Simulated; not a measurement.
Computed results, one entry a study.

```cif
data_rb
_symmetry_space_group_name_H-M 'Im-3m'
_symmetry_Int_Tables_number 229
_cell_length_a 5.6724
_cell_length_b 5.6724
_cell_length_c 5.6724
_cell_angle_alpha 90.000
_cell_angle_beta 90.000
_cell_angle_gamma 90.000
_cell_volume 182.51
loop_
_atom_site_label
_atom_site_type_symbol
_atom_site_symmetry_multiplicity
_atom_site_Wyckoff_symbol
_atom_site_fract_x
_atom_site_fract_y
_atom_site_fract_z
_atom_site_occupancy
Rb1 Rb 2 a 0.00000 0.00000 0.00000 1
_calc_subject 'Which settings matter for the resistivity of Rb (Im-3m)'
_calc_method 'DFT PBE, scalar-relativistic, plane waves, PAW'
_calc_program 'unnamed code'
_calc_settings_of_one_run 'cutoff 420 eV, 8×8×8 k-mesh, Methfessel-Paxton occupations, smearing width 0.2 eV, 8×8×8 scattering mesh, 2×2×2 q-mesh'
_calc_cost '16 runs, 2.7 min in all on 4 threads of Intel Xeon Platinum 8488C (Sapphire Rapids), shared host (the runs of this entry)'
_calc_notes 'The resistivity is not converged: the component that moves most changes by 37 % between the two finest meshes at 300 K. Rows over the melting point describe no crystal. The Sommerfeld coefficient follows from γ = (π²/3) k_B² N(E_F)(1 + λ) with both spins counted, 2.64 with the factor and 2.19 without (mJ/(mol K²), run with k mesh 8×8×8). In the run quoted no mode is imaginary at the wavevectors of the 2×2×2 mesh; another run of the session found or stopped at an imaginary mode. Only scattering by harmonic phonons counts; impurities, grain boundaries and thermal expansion are left out.'
_calc_run 'PBE, q 2×2×2, k 8×8×8, scattering 8×8×8 (k mesh 8×8×8)'
_calc_coupling_constant_lambda '0.206'
_calc_log_mean_phonon_energy_omega_log '2.89 meV'
_calc_states_at_the_fermi_level '0.464 states/eV/spin/cell'
_calc_resistivity_at_300_k '17.0 μΩ cm'
_calc_drude_plasma_energy '3.71 eV'
_calc_resistivity_times_mean_free_path '25.8 × 10⁻¹⁶ Ω m²'
_calc_hall_coefficient_at_300_k '-53 × 10⁻¹¹ m³/C'
_calc_change_between_its_two_finest_scattering_meshes 'λ 23 %, resistivity at 300 K 37 %'
_calc_time_of_that_run '21 s'
```

[Logs are printed without paths, hosts, clocks, repeated set-up lines and the standing remarks that a program may print on its own settings, such as how far it seeks lower states.]

[Hosts, paths, dates, database ids (printed as entryN), source tags and the programs' standing remarks are cut or masked in the printed files.]
